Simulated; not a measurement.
# Structural relaxation of InAgP2S6(010) slab (80 atoms), part 2 of 2

Wanted: the relaxed structure of InAgP2S6(010) slab (80 atoms) and its electronic structure.

Kohn-Sham DFT, PBE, PAW (set soft_2), plane waves.

The cell: 8 In, 8 Ag, 16 P and 48 S. Sampling is at Γ alone, for a cell whose shortest periodic width is 12 Å.

So far. Step 3 (Relaxation): The relaxation changed the energy by -45.3 meV/atom, and atoms moved by 0.20 Å r.m.s., 0.47 Å at most.

## 4. Structure statistics after relaxation

Bonds before and after, by the cutoffs listed below:

```csv
pair,bonds before,bonds after,mean before (Å),mean after (Å),spread before (Å),spread after (Å)
S-P,44,44,2.033,2.044,0.067,0.033
S-Ag,44,44,2.763,2.709,0.061,0.138
S-In,40,40,2.647,2.679,0.065,0.090
P-P,8,8,2.245,2.238,0.047,0.037
```

Normalised to the volume that the atoms fill. g(r), total and by pair (bins of 0.2 Å):

```csv
r (Å),total,S-S,S-P,S-Ag,S-In,P-P,P-Ag
1.90,0.29,0.00,1.19,0.00,0.00,0.00,0.00
2.10,2.16,0.00,8.61,0.00,0.00,2.35,0.00
2.30,0.27,0.00,0.00,0.00,0.00,6.65,0.00
2.50,0.83,0.00,0.00,3.79,3.10,0.00,0.00
2.70,1.39,0.00,0.00,5.25,6.36,0.00,0.00
2.90,0.35,0.00,0.00,2.02,0.93,0.00,0.00
3.10,0.09,0.06,0.00,0.20,0.00,0.00,0.00
3.30,0.81,1.11,1.72,0.00,0.00,0.00,0.00
3.50,1.37,2.00,1.80,0.00,0.00,0.00,1.88
3.70,2.25,3.83,0.00,0.00,0.00,0.00,10.62
3.90,1.47,2.96,0.00,0.00,0.00,0.00,3.67
4.10,0.48,0.60,0.81,0.56,0.00,0.00,0.00
4.30,1.08,0.17,2.51,1.89,1.60,0.00,0.00
4.50,0.55,0.06,0.88,1.13,1.48,0.00,0.00
4.70,0.08,0.00,0.00,0.00,0.69,0.00,0.00
4.90,0.13,0.05,0.23,0.45,0.00,0.00,0.00
5.10,0.82,1.18,0.50,1.21,1.07,0.00,0.00
5.30,0.95,0.84,0.95,1.00,1.60,0.00,2.72
5.50,1.00,0.37,1.75,1.66,1.11,2.58,0.38
5.70,0.62,0.04,0.67,2.00,1.38,1.03,0.00
5.90,0.36,0.18,0.37,0.37,1.11,0.00,0.00
6.10,0.90,1.50,0.65,0.05,0.10,2.19,0.00
6.30,1.23,1.30,1.46,0.70,1.07,2.54,0.00
6.50,1.30,1.86,0.75,0.93,0.71,1.46,0.00
6.70,0.42,0.43,0.71,0.00,0.04,1.98,0.00
6.90,0.21,0.17,0.27,0.04,0.12,0.47,0.35
7.10,0.59,0.68,0.46,0.62,0.48,0.22,0.76
7.30,1.28,1.16,0.93,1.22,1.18,1.57,1.27
```

Bonds by pair of elements; cutoffs follow the first minimum of g(r), held within bounds set by covalent radii, and pairs that aren't listed don't count as bonded:

```csv
pair A-B,cutoff (Å),bonds,mean length (Å),spread (Å),shortest (Å),B about A,A about B
S-P,2.48,44,2.04,0.033,1.96,0.917,2.75
S-Ag,3.33,44,2.71,0.138,2.47,0.917,5.5
S-In,3.23,40,2.68,0.09,2.55,0.833,5
P-P,2.42,8,2.24,0.037,2.17,1,1
```

How many atoms have how many bonded neighbours:

```csv
element,mean,2,3,4,6
Ag,5.5,0,0,2,6
In,5,0,0,4,4
P,3.75,0,4,12,0
S,2.67,16,32,0,0
```

Bond angles (no mean is given where the spread exceeds 20°):

```csv
angle,count,mean (°),spread (°)
S-Ag-S,102,-,-
S-In-S,84,-,-
P-P-S,44,106,1.8
Ag-S-P,40,102,3
S-P-S,40,113,2.9
```

Bond length by coordination (bonds to H left out):

```csv
element,coordination,atoms,mean bond length (Å)
Ag,4,2,2.62
Ag,6,6,2.73
In,4,4,2.65
In,6,4,2.70
P,3,4,2.13
P,4,12,2.09
S,2,16,2.40
S,3,32,2.50
```

First main peaks of g(r), for some of the pairs, lie near 2.04 Å (S-P), 2.72 Å (S-Ag), 2.66 Å (S-In), 2.22 Å (P-P) and 3.71 Å (P-Ag). Counting bonds as in the table, 75 % of Ag atoms have 6, 50 % of In atoms have 4 and as many 6, 75 % of P atoms have 4 and 67 % of S atoms have 3 bonded neighbours.

## 5. Single point at the relaxed geometry

One more single point at the end of the walk gives the fuller output and checks the residual forces.

input.yaml

```yaml
crystal:
  lattice:
    - [12.364, 0.0, 0.0]
    - [0.0, 12.957, 0.0]
    - [0.0, 0.0, 23.17475]
  atoms:
    - { symbol: In, position: [0.4867, 0.7501, 0.30946] }
    - { symbol: In, position: [0.47833, 0.24813, 0.30839] }
    - { symbol: Ag, position: [0.23684, 0.75451, 0.38719] }
    - { symbol: Ag, position: [0.49201, 0.24685, 0.46391] }
    [... 70 atom lines left out ...]
    - { symbol: S, position: [0.89961, 0.12629, 0.69804] }
    - { symbol: S, position: [0.90238, 0.12334, 0.54855] }
    - { symbol: S, position: [0.63563, 0.10556, 0.61944] }
    - { symbol: S, position: [0.84546, 0.38869, 0.62044] }
    - { symbol: S, position: [0.58031, 0.36662, 0.69872] }
    - { symbol: S, position: [0.57828, 0.37282, 0.54897] }
kpoints:
  mp_grid: { grid: [1, 1, 1] }
hamiltonian:
  xc: pbe
scf:
  occupations: { method: gaussian, width: 0.05 }
output:
  forces: true
  populations: true
  dos:
    method: { smearing: { sigma: 0.08 } }
    de: 0.1
    projected: { site_lists: { Ag: [Ag], In: [In], P: [P], S: [S] } }
  eigenvalues: true
  write_density: true
  write_potential: true
  volumetric_format: npy
  elf: true
```

Command:

```
$ dft run input.yaml --threads 4 --pin off --max-ram 8192MiB --backend cpu --events-out ev --progress --plain --runs-dir out
```

Numbers of over 12 decimals in the logs are rounded to 6 here.

What it wrote:

```text
[...]
Crystal: 80 atoms, lattice volume = 3712.603 Å³
Basis set: ecut = 420 eV, 72567 PW (Γ), exchange–correlation on 180×180×320 points (8 copies of the dense FFT grid, shifted against one another)
Bands: 392, of which v1, the nominal top of the filled ones, is band 312 counted from 1 (311 counted from 0)
Symmetry: 1 space group operations
[...]
k-points: 1
[...]
SCF iter   1: F=—  HF=-160907.436615 eV  |F-HF|=—  |Δ(HF+E_count)|=         —  Δρ=5.75e-3  dr2=6.56e0  ethr=1.77e-3  ⟨swp⟩=8.0  Hψ=1974  notcnv=0  defer=45
[...]
SCF iter  22: F=-160906.960303 eV  HF=-160906.960303 eV  |F-HF|=1.35e-7  |Δ(HF+E_count)|=   2.75e-7  Δρ=9.08e-7  dr2=6.34e-8  ethr=1.60e-11  ⟨swp⟩=23.0  Hψ=3696  notcnv=0
SCF 1 converged in 22 iterations: F = -160906.960303 eV  dr2 = 6.34e-8
[...]
WARN: The output density's exchange-correlation potential varies sharply where the density is thin. Do not read a vacuum level from v_tot or v_xc, or from such a field of the output density. On a cell that repeats whose density bears no net charge and no dipole along the vacuum's axis use v_es (v_loc + v_h of the components); [...]
SCF converged after 22 iterations
Free energy (F): -160906.960303 eV
[...]
Internal energy: -160906.862718 eV  (E = F + TS)
E sigma→0 (E₀):  -160906.911511 eV
Entropy (-TS):   -0.097584 eV (-1.220 meV/atom)
Fermi energy:    -0.007509 eV
[...]
--- Forces (eV/Å), atoms counted from 1 ---
  atom   1  In     0.12287183    -0.04628429     0.30160342
  atom   2  In     0.35416783     0.24853406     0.73505677
  atom   3  Ag     0.00527913    -0.09736956    -1.17243006
  atom   4  Ag     0.00344168    -0.00879350     0.00248390
  atom   5  P      0.00024866    -0.00133423    -0.00225237
  atom   6  P      0.00108575    -0.00039465    -0.00143348
  atom   7  P     -1.10241432    -0.61885899     0.76586907
  atom   8  P      1.82020476     0.59483836    -0.83036278
  atom   9  S      0.27231624     0.63067529     0.40447470
  atom  10  S      0.54245911    -1.57720374     0.23432815
  atom  11  S      0.00376817     0.00266307    -0.00014623
  atom  12  S      0.00316282     0.00379986     0.00330102
  atom  13  S      0.14131027    -0.13214995     0.40441976
  atom  14  S     -0.48228052     1.65701888     0.16480814
[...]
atom  79  S      0.00398233    -0.00326497    -0.00036653
  atom  80  S     -0.00108651     0.00733418    -0.00062591
  max |Σ_I F_I| component: 7.79e-6 eV/Å
--- Band table (eV) ---
[...]
--- Löwdin populations: 80 sites ---
  site symbol       q [e]
     0     In     12.5175
     1     In     12.5241
     2     Ag     18.2720
[...]
79      S      6.2551
  spilling = 0.010274 (of n_electrons = 624.000000)
```

The job ended after 73 s (4 threads of Arm Neoverse V2, shared host; peak memory 4.4 GiB).

The program notes that the exchange-correlation potential is rough where the density is thin.

Read from the output:

```
free energy                             : -160906.9603 eV
free energy per atom                    : -2011.3370 eV/atom
SCF cycles                              : 22
r.m.s. force component                  : 0.3989 eV/Å
longest force                           : 2.158 eV/Å
Fermi energy                            : -0.007509 eV
levels partly filled by over 2 per cent : 6
spilling of the projection              : 0.01027
```

Neighbours are counted within 2.48 Å (S-P), 3.33 Å (S-Ag), 3.23 Å (S-In), 2.42 Å (P-P), the cutoffs taken from the relaxation.

Length of the force by element and coordination:

```csv
element,coordination,atoms,mean length of the force (eV/Å),spread,least,most
Ag,all,8,0.308,0.504,0.0062,1.19
Ag,4,2,0.0263,0.0016,0.0247,0.0278
Ag,6,6,0.402,0.551,0.0062,1.19
In,all,8,0.248,0.285,0.0075,0.853
In,4,4,0.485,0.223,0.286,0.853
In,6,4,0.0107,0.0021,0.0075,0.0132
P,all,16,0.423,0.757,0.0018,2.16
P,3,4,0.018,0.0057,0.012,0.0243
P,4,12,0.558,0.831,0.0018,2.16
S,all,48,0.354,0.581,0.0037,1.99
S,2,16,0.611,0.726,0.0052,1.99
S,3,32,0.226,0.44,0.0037,1.58
```

Löwdin charges by element and coordination (they lack the spilled electrons, 0.080 e an atom on average):

```csv
element,coordination,atoms,mean charge (e),spread,least,most
Ag,all,8,0.657,0.0543,0.585,0.728
Ag,4,2,0.627,0.0023,0.625,0.630
Ag,6,6,0.667,0.0595,0.585,0.728
In,all,8,0.412,0.0691,0.331,0.500
In,4,4,0.480,0.014,0.462,0.500
In,6,4,0.344,0.0129,0.331,0.358
P,all,16,0.669,0.154,0.396,0.783
P,3,4,0.402,0.0038,0.396,0.406
P,4,12,0.758,0.0135,0.739,0.783
S,all,48,-0.268,0.0475,-0.381,-0.202
S,2,16,-0.299,0.0635,-0.381,-0.222
S,3,32,-0.252,0.0255,-0.304,-0.202
```

States in the cell by windows of 1 eV, zero at the Fermi level; the larger projections on atomic orbitals stand beside the total:

```csv
from (eV),to (eV),total,S p,Ag d,P p,S s,P s,In d
-18,-17,0.0,0.0,0.0,0.0,0.0,0.0,0.0
-17,-16,4.7,0.5,0.0,0.0,1.6,2.1,0.1
-16,-15,12.2,1.1,0.0,0.3,4.6,4.1,1.4
-15,-14,89.5,1.5,0.0,1.0,7.8,4.2,74.3
-14,-13,18.1,0.5,0.1,2.8,10.8,0.9,1.9
-13,-12,42.5,0.6,0.2,7.1,30.9,0.2,1.7
-12,-11,3.7,0.0,0.0,0.2,3.0,0.0,0.1
-11,-10,7.3,0.3,0.0,0.3,5.3,0.4,0.1
-10,-9,13.6,1.5,0.1,2.2,5.9,3.1,0.0
-9,-8,6.4,2.0,0.1,0.2,2.2,1.5,0.0
-8,-7,11.6,3.8,0.3,0.9,3.3,2.6,0.0
-7,-6,12.4,5.3,0.2,3.8,0.2,0.1,0.0
-6,-5,42.1,20.8,3.1,11.2,3.5,0.1,0.1
-5,-4,40.9,18.5,10.6,5.6,2.3,0.1,0.0
-4,-3,76.9,25.8,41.2,3.7,2.0,0.5,0.0
-3,-2,66.2,42.6,13.6,3.3,1.6,0.4,0.1
-2,-1,62.2,50.9,4.0,2.4,0.7,0.5,0.1
-1,0,47.6,37.2,4.4,2.8,0.4,0.6,0.0
0,1,14.0,9.1,1.2,0.9,0.2,0.3,0.0
1,2,8.1,3.8,0.0,0.3,0.2,0.2,0.0
2,3,24.7,9.8,0.1,3.8,1.2,3.3,0.0
3,4,50.2,16.2,0.2,13.9,2.1,3.8,0.0
4,5,50.6,12.5,0.1,10.6,2.1,0.9,0.0
```

The curve was stored every 0.100 eV, coarse against its broadening of 0.08 eV, so these counts are rough.

The stored curve holds about 558 of the 624 electrons; the rest, give or take the few that broadening carries across the Fermi level, lie in deeper levels below its range.

The levels nearest the highest filled one (over half full), pooled over k-points and spins:

```csv
level less the highest filled one (eV),occupation
-0.182,2
-0.119,2.00
-0.0998,2.00
-0.0541,1.88
-0.0502,1.85
0,1.01
0.006,0.881
0.0365,0.311
0.0645,0.071
0.177,0
0.449,0
0.727,0
```

Planar average of the electrostatic potential energy along the normal, with the Fermi level as zero, after a running mean with a triangular window 4 Å wide at its base:

```csv
height (Å),potential energy (eV)
0.0,5.50
0.7,5.46
1.3,5.43
2.0,5.39
2.6,5.36
3.3,5.31
3.9,5.25
4.6,4.96
5.2,4.19
5.9,2.44
6.5,0.70
7.2,-1.36
8.0,-2.44
8.5,-2.90
9.3,-3.10
9.8,-2.98
10.6,-2.93
11.2,-2.62
11.9,-2.30
12.5,-2.35
13.2,-2.48
13.8,-2.70
14.5,-2.98
15.1,-2.73
15.8,-1.97
16.5,-0.04
17.1,1.97
17.8,4.11
18.4,5.21
19.1,5.65
19.7,5.68
20.4,5.65
21.0,5.62
21.7,5.58
22.3,5.55
23.0,5.51
```

ELF in the cb plane at fractional x = 0.237, with atoms of Ag and P and In within 0.2 Å of it. It is the smooth field of the valence electrons, not physical close to the nuclei.

Ten even steps from '0' (0.00) to '9' (0.96), each cell a mean:
```
01111110000000111000013565420012211000000000
35676642000024564200037998753478875310000000
67888763100136776310137988876789997520000000
57888753111125665311126887885139997410000000
23555422345322343222222455565348874200000000
00011112577631111120002211147887521000000000
00122112466521111120012221247887531000000000
35677532222223554222223565674238985200000000
67888763110136766311136887886249998520000000
57888763100136775300037988876799998520000000
23455431000013443100027898743467775210000000
00000000000000000000002444310011110000000000
00122211000012343100000000000000000000000000
13677643233346788510000122100000000000000000
36899865654677788620001233210000000000000000
36888767610387777521111122111111000000000000
12456545543465454222221111134432100000000000
00000012699841111120002111357753210000000000
00122224688742222120012111256753210000000000
13677667510476676322221121123332100000000000
36898877621787788621111233211111000000000000
25788765554567898620001344310000000000000000
01356642211235787410000122210000000000000000
00001110000001221000000000000000000000000000
```
Columns run along c (16.0 Å, from fractional 0.24 to 0.93 of the cell), rows up along b (13.0 Å). Atoms in or near the plane, at fractional coordinates: Ag at (0.39, 0.75), P at (0.39, 0.17), P at (0.39, 0.34), In at (0.55, 0.75), In at (0.55, 0.25), Ag at (0.68, 0.25), P at (0.70, 0.83), P at (0.70, 0.66).

Electrostatic potential energy in the cb plane at fractional x = 0.237, with atoms of Ag and P and In within 0.2 Å of it. With pseudopotentials it is smooth inside the atoms' cores, unlike the true potential.

Values in eV, 13 rows by 16 columns, each cell a mean:
```
  6   6   4   5   5   5   4   5   5   3   1   3   4   6   6   6
  6   6   0   2   3   2  -2   2   2  -7 -13 -23 -13   5   6   6
  6   6   5  -1 -25 -10   1  -9 -27  -5  -1 -29 -18   4   6   6
  6   6   5  -2 -31 -14   2 -17 -39  -9   2 -14  -8   5   6   6
  6   6   1   2   1   1  -2   0  -4  -5  -9 -35 -23   4   6   6
  6   6   3   4   5   4   2   4   5  -2  -6  -2   1   5   6   6
  6   6   5   5   5   5   5   5   5   5   5   5   5   6   6   6
  5   5   1  -1  -9  -3  -2   3   4   4   4   5   5   5   6   6
  5   5   2  -4 -40 -23  -3  -1  -7   1   2  -4   2   5   5   6
  5   5   5   1 -16  -6   2 -17 -41 -11  -7 -36 -12   4   5   6
  5   5   3  -6 -40 -18  -1  -7 -23  -3  -1 -17  -3   5   5   6
  5   5   0  -5 -20  -8  -8   2   3   2   3   4   5   5   5   6
  5   5   5   4   4   4   4   5   5   5   5   5   6   6   6   6
```
Columns run along c (16.0 Å, from fractional 0.20 to 0.89 of the cell; values clipped at the 3rd and 97th percentile), rows up along b (13.0 Å). Atoms in or near the plane, at fractional coordinates: Ag at (0.39, 0.75), P at (0.39, 0.17), P at (0.39, 0.34), In at (0.55, 0.75), In at (0.55, 0.25), Ag at (0.68, 0.25), P at (0.70, 0.83), P at (0.70, 0.66).

Mean Löwdin charges: Ag +0.66, In +0.41, P +0.67, S -0.27 e (they miss 1.0 % of the electrons, so they add up to more than the cell's charge). Within 0.4 eV of the Fermi level the largest share is S p (76 % of the projected weight). The potential slopes across the vacuum by 0.054 eV/Å: the slab bears a dipole, and with periodic images along the normal there is no flat vacuum level to read.

A closer look about In22, one of the 8 In atoms: 8 atoms, nearest first, numbered in the order of the input, with positions taken from that point.

```csv
atom,x,y,z,distance (Å),bonds,Löwdin charge (e),Fx,Fy,Fz (eV/Å)
In22,0.00,0.00,0.00,0.00,6,0.36,0.00,-0.01,0.01
S36,2.02,-1.59,0.01,2.57,3,-0.25,0.00,0.00,-0.02
S40,-1.98,1.65,0.06,2.58,3,-0.26,0.00,0.01,-0.01
S15,-0.87,-1.60,-1.99,2.70,3,-0.30,-0.01,0.01,0.00
S19,0.88,1.74,-1.95,2.75,3,-0.28,0.00,0.00,0.01
S37,-1.29,-1.83,1.68,2.80,3,-0.26,0.00,0.00,-0.01
S38,1.31,1.85,1.68,2.82,3,-0.26,0.00,0.00,0.00
Ag24,0.02,0.02,3.17,3.17,4,0.63,-0.01,0.00,-0.03
```

The column of bonds counts only the pairs S-P within 2.48 Å, S-Ag within 3.33 Å, S-In within 3.23 Å, P-P within 2.42 Å; other neighbours, such as metal atoms beside each other in a compound, aren't counted, and periodic images can show an atom twice.

## 6. What came out

```
energy change in the relaxation : -45.32 meV/atom
r.m.s. displacement             : 0.195 Å
largest displacement            : 0.469 Å
free energy per atom            : -2011.3370 eV/atom
r.m.s. force component          : 0.3989 eV/Å
wall time of the 3 DFT runs     : 6.7 min
```

In words: Relaxation lowers the energy by 45.3 meV/atom and moves atoms by 0.20 Å r.m.s.; the r.m.s. force component goes from 0.81 to 0.40 eV/Å, held atoms included. By the final cutoffs no bond was broken or made. First to last step the energy falls by 3.625 eV; the largest move, 0.47 Å, is that of S71. The S-Ag bonds change most in mean length: from 2.763 Å (spread 0.061) to 2.709 Å (spread 0.138). Counting bonds as in the table, 75 % of Ag atoms have 6, 50 % of In atoms have 4 and as many 6, 75 % of P atoms have 4 and 67 % of S atoms have 3 bonded neighbours. 6 levels are partly filled, by over 2 % (at Γ alone): at this level the cell shows no clear gap. Levels of broken or missing bonds inside a gap of the host would look the same.

Caveats: The slab bears a dipole and has periodic images along its normal, so a spurious field crosses the vacuum. 26 atoms were held in place, and force statistics include the forces on them.

[Logs are printed without paths, hosts, clocks, repeated set-up lines and the standing remarks that a program may print on its own settings, such as how far it seeks lower states.]

[Hosts, paths, dates, database ids (printed as entryN), source tags and the programs' standing remarks are cut or masked in the printed files.]
